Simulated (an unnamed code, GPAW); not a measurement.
# BaCd2N2 (model structure): what the settings do to the optical spectrum, part 2 of 2

Settings are changed, step by step, from a base run on BaCd2N2 (model structure). The structure is a model built here, which may or may not match a known phase. It was built so: All Mg replaced by Cd and P replaced by N in the P-3m1 structure of BaMg2P2. The cell is first relaxed with the unnamed code.

GPAW 26.7.0; DFT, LDA, plane-wave PAW (GPAW data sets), scalar-relativistic, RPA, optical limit.

So far. Step 3 (Ground state): There are states at the Fermi level within the smearing, so the occupations stay smeared and the carriers get a Drude term.

## (8) Carrier damping, 0.01 eV

The carriers' scattering rate is a typed number in the Drude term.

This step: DFT, LDA, plane-wave PAW (GPAW data sets), scalar-relativistic, RPA, optical limit (GPAW 26.7.0).

Contents of df.py:

```python
from gpaw.response.df import DielectricFunction

df = DielectricFunction('full.gpw', frequencies={'type': 'nonlinear', 'domega0': 0.03, 'omega2': 8},
                        ecut=50,
                        eta=0.1,
                        nbands=51,
                        rate=0.01,
                        txt='df.txt')
for direction in ['x']:
    df.get_dielectric_function(xc='RPA', direction=direction, filename=f'df_{direction}.csv')
```

Command:

```sh
$ OMP_NUM_THREADS=1 python df.py
```

Numbers of over 12 decimals in the logs are rounded to 6 here.

What it wrote:

```text
Using integrator: PointIntegrator
NonLinearFrequencyDescriptor(from 0.000 to 51.018 eV, 468 points)
Nonperiodic BCs:  [False False False]
Using integrator: PointIntegrator
NonLinearFrequencyDescriptor(from 0.000 to 51.018 eV, 468 points)
Nonperiodic BCs:  [False False False]
Using integrator: PointIntegrator

Calculating chi0 body with:
    Ground state adapter containing:
    Number of spins: 1
    Number of kpoints: 864
    Number of irreducible kpoints: 242
    Number of completely occupied states: 18
    Number of partially occupied states: 23

[...]
Integral kind: spectral function wings

Calculating drude chi0 with:
    Number of frequency points:468
    Plasma frequency decay rate: 0.01 eV

    Ground state adapter containing:
    Number of spins: 1
    Number of kpoints: 864
    Number of irreducible kpoints: 242
    Number of completely occupied states: 18
    Number of partially occupied states: 23

Symmetries of q_c:
    Direct symmetries (Uq -> q): 4
    Indirect symmetries (TUq -> q): 0
In total 4 allowed symmetries.

242 groups of equivalent kpoints. 71.990741% reduction.

Integral kind: intraband
Plasma frequency:
[[0.24+0.j 0.  +0.j 0.  +0.j]
 [0.  +0.j 0.24-0.j 0.  +0.j]
 [0.  +0.j 0.  +0.j 0.28+0.j]]
```

The Im ε has structure finer than the step of the table below, so its rows give means over 0.5 eV, whole bins alone (the curve runs from 0.305 to 21.6 eV). Peaks (eV: height): base run 0.52: 6.42, 1.88: 5.48, 3.26: 9.32, 3.68: 9.65, 6.07: 5.98; carrier damping, 0.01 eV 0.52: 6.38, 1.88: 5.48, 3.26: 9.32, 3.68: 9.65, 6.07: 5.98.

The runs together. The Im ε by photon energy; means over each step:

| photon energy (eV) | base run | carrier damping, 0.01 eV |
| --- | --- | --- |
| 1.0 | 3.81 | 3.81 |
| 1.5 | 4.67 | 4.67 |
| 2.0 | 4.77 | 4.77 |
| 2.5 | 6.38 | 6.38 |
| 3.0 | 8.14 | 8.14 |
| 3.5 | 8.80 | 8.80 |
| 4.0 | 7.37 | 7.37 |
| 4.5 | 6.37 | 6.37 |
| 5.0 | 5.22 | 5.22 |
| 5.5 | 4.50 | 4.50 |
| 6.0 | 5.91 | 5.91 |
| 6.5 | 5.70 | 5.70 |
| 7.0 | 5.25 | 5.25 |
| 7.5 | 4.90 | 4.90 |
| 8.0 | 4.08 | 4.08 |
| 8.5 | 3.65 | 3.65 |
| 9.0 | 3.17 | 3.17 |
| 9.5 | 2.69 | 2.69 |
| 10.0 | 2.58 | 2.58 |
| 10.5 | 2.14 | 2.14 |
| 11.0 | 1.89 | 1.89 |
| 11.5 | 1.98 | 1.98 |
| 12.0 | 1.76 | 1.76 |
| 12.5 | 1.44 | 1.44 |
| 13.0 | 1.35 | 1.35 |
| 13.5 | 1.46 | 1.46 |
| 14.0 | 1.49 | 1.49 |
| 14.5 | 1.46 | 1.46 |
| 15.0 | 1.28 | 1.28 |
| 15.5 | 1.13 | 1.13 |
| 16.0 | 1.13 | 1.13 |
| 16.5 | 0.999 | 0.999 |
| 17.0 | 0.870 | 0.870 |
| 17.5 | 0.904 | 0.904 |
| 18.0 | 0.924 | 0.924 |
| 18.5 | 0.967 | 0.967 |
| 19.0 | 1.00 | 1.00 |
| 19.5 | 1.04 | 1.04 |
| 20.0 | 1.08 | 1.08 |
| 20.5 | 1.13 | 1.13 |
| 21.0 | 1.05 | 1.05 |

## (9) Coarser mesh, 6×6×6

The spectrum is a sum over the zone, so the mesh is the first thing to converge.

This step: DFT, LDA, plane-wave PAW (GPAW data sets), scalar-relativistic, bands at fixed density (GPAW 26.7.0).

Contents of nscf.py:

```python
from ase.dft.bandgap import bandgap
from gpaw import GPAW, FermiDirac

calc = GPAW('gs.gpw').fixed_density(kpts={'size': (6, 6, 6), 'gamma': True}, nbands=57, convergence={'bands': 51},
                                    occupations=FermiDirac(0.05), txt='nscf.txt')
print('gap (eV)', bandgap(calc, output=None)[0])
print('direct gap (eV)', bandgap(calc, direct=True, output=None)[0])
print('top band over the Fermi level (eV)', min(calc.get_eigenvalues(kpt=k)[50] for k in range(len(calc.get_ibz_k_points()))) - calc.get_fermi_level())
calc.write('full.gpw', mode='all')
```

Command:

```sh
$ OMP_NUM_THREADS=1 python nscf.py
```

What it wrote:

```text
Diagonalizing LCAO Hamiltonian
Converting LCAO to pw mode
convergence criteria:
- Maximum integral of absolute [eigenst]ate change: 4e-08 eV^2 / valence electron
maximum number of iterations: 150

SCF iterations
|iter     |      energy | eigst |  dens |
|iter:   1||             | +3.12 |       |
|iter:   2||             | +1.97 |       |
|iter:   3||             | +0.98 |       |
[...]
|iter:  11||             | -6.29 |       |
|iter:  12||             | -7.09 |       |
|iter:  13||             | -7.62c|       |
SCF steps: 13
  __  _  _
 | _ |_)|_||  |
 |__||  | ||/\| - 26.7.0

Versions:
  Python: 3.12.14
  ASE:    3.29.0
  Numpy:  2.5.5
  Scipy:  1.18.1
  Libxc:  7.0.0

Input parameters:
  mode=PW(ecut=450.000000),
  convergence={'bands': 51},
  gpts=array([20, 20, 35]),
  kpts=MonkhorstPack(size=(6, 6, 6), gamma=True),
  maxiter=150,
  nbands=57,
  occupations=Occupations(name='fermi-dirac', width=0.05, fixmagmom=False),
  parallel={},
  xc=XC(name='LDA')

--- standard output ---
gap (eV) 0.0
direct gap (eV) 0.0
top band over the Fermi level (eV) 21.954550
```

## (10) Dielectric function on the coarser mesh, 6×6×6

This step: DFT, LDA, plane-wave PAW (GPAW data sets), scalar-relativistic, RPA, optical limit (GPAW 26.7.0).

Changes to df.py since step 8:

```diff
@@ -6,3 +6,3 @@
                         nbands=51,
-                        rate=0.01,
+                        rate=0.05,
                         txt='df.txt')
```

Command:

```sh
$ OMP_NUM_THREADS=1 python df.py
```

What it wrote:

```text
Using integrator: PointIntegrator
NonLinearFrequencyDescriptor(from 0.000 to 51.018 eV, 468 points)
Nonperiodic BCs:  [False False False]
Using integrator: PointIntegrator
NonLinearFrequencyDescriptor(from 0.000 to 51.018 eV, 468 points)
Nonperiodic BCs:  [False False False]
Using integrator: PointIntegrator

Calculating chi0 body with:
    Ground state adapter containing:
    Number of spins: 1
    Number of kpoints: 216
    Number of irreducible kpoints: 68
    Number of completely occupied states: 18
    Number of partially occupied states: 23

[...]
Integral kind: spectral function wings

Calculating drude chi0 with:
    Number of frequency points:468
    Plasma frequency decay rate: 0.05 eV

    Ground state adapter containing:
    Number of spins: 1
    Number of kpoints: 216
    Number of irreducible kpoints: 68
    Number of completely occupied states: 18
    Number of partially occupied states: 23

Symmetries of q_c:
    Direct symmetries (Uq -> q): 4
    Indirect symmetries (TUq -> q): 0
In total 4 allowed symmetries.

68 groups of equivalent kpoints. 68.518519% reduction.

Integral kind: intraband
Plasma frequency:
[[0.22-0.j 0.  +0.j 0.  +0.j]
 [0.  +0.j 0.22+0.j 0.  -0.j]
 [0.  +0.j 0.  -0.j 0.36-0.j]]
```

The sum runs over mesh points 0.32 Å⁻¹ apart with no interpolation, so peaks are partly noise of the mesh, and the Drude plasma energy, a sum over the Fermi surface, isn't converged.

The Im ε has structure finer than the step of the table below, so its rows give means over 1 eV, whole bins alone (the curve runs from 0.305 to 21.6 eV). Peaks (eV: height): base run 0.5: 6.42, 1.9: 5.48, 3.3: 9.32, 3.7: 9.65, 6.1: 5.98; dielectric function on the coarser mesh, 6×6×6 0.5: 19.3, 1.3: 12.7, 2.5: 10.2, 3.3: 11.2, 5.9: 6.82.

The runs together. Im ε against photon energy; means over each step:

| photon energy (eV) | base run | dielectric function on the coarser mesh, 6×6×6 |
| --- | --- | --- |
| 1 | 4.59 | 7.42 |
| 2 | 4.98 | 5.97 |
| 3 | 7.92 | 9.20 |
| 4 | 7.63 | 6.57 |
| 5 | 5.21 | 5.52 |
| 6 | 5.58 | 5.58 |
| 7 | 5.29 | 5.25 |
| 8 | 4.16 | 4.29 |
| 9 | 3.17 | 3.20 |
| 10 | 2.49 | 2.41 |
| 11 | 1.92 | 1.94 |
| 12 | 1.77 | 1.75 |
| 13 | 1.38 | 1.45 |
| 14 | 1.49 | 1.50 |
| 15 | 1.29 | 1.23 |
| 16 | 1.10 | 1.08 |
| 17 | 0.904 | 0.953 |
| 18 | 0.930 | 0.894 |
| 19 | 0.994 | 1.02 |
| 20 | 1.09 | 1.10 |
| 21 | 1.06 | 1.05 |

## (11) Results

**Reading.** The carriers' damping of 0.05 eV is typed, not computed; it shapes the response at the lowest energies. Spin-orbit coupling is left out although heavy atoms are present. The curves end at 22 eV, about where the summed bands run out. In this version of GPAW the matrix elements of the optical limit are incomplete, which can lower ε − 1 by up to a tenth where first-row anions or d states rule, and shift it by more in d metals. GPAW's carrier term has the form −ωp²/(ω + i·rate)², which damps like twice the rate and fails at low energy, so the curves leave the lowest energies out. In the base run the sum runs over mesh points 0.16 Å⁻¹ apart with no interpolation, so peaks are partly noise of the mesh, and the Drude plasma energy, a sum over the Fermi surface, isn't converged.

[Machine, clock and banner lines and Python warnings are left out of the logs.]

[Logs are printed without paths, hosts, clocks, repeated set-up lines and the standing remarks that a program may print on its own settings, such as how far it seeks lower states.]

[Hosts, paths, dates, database ids (printed as entryN), source tags and the programs' standing remarks are cut or masked in the printed files.]
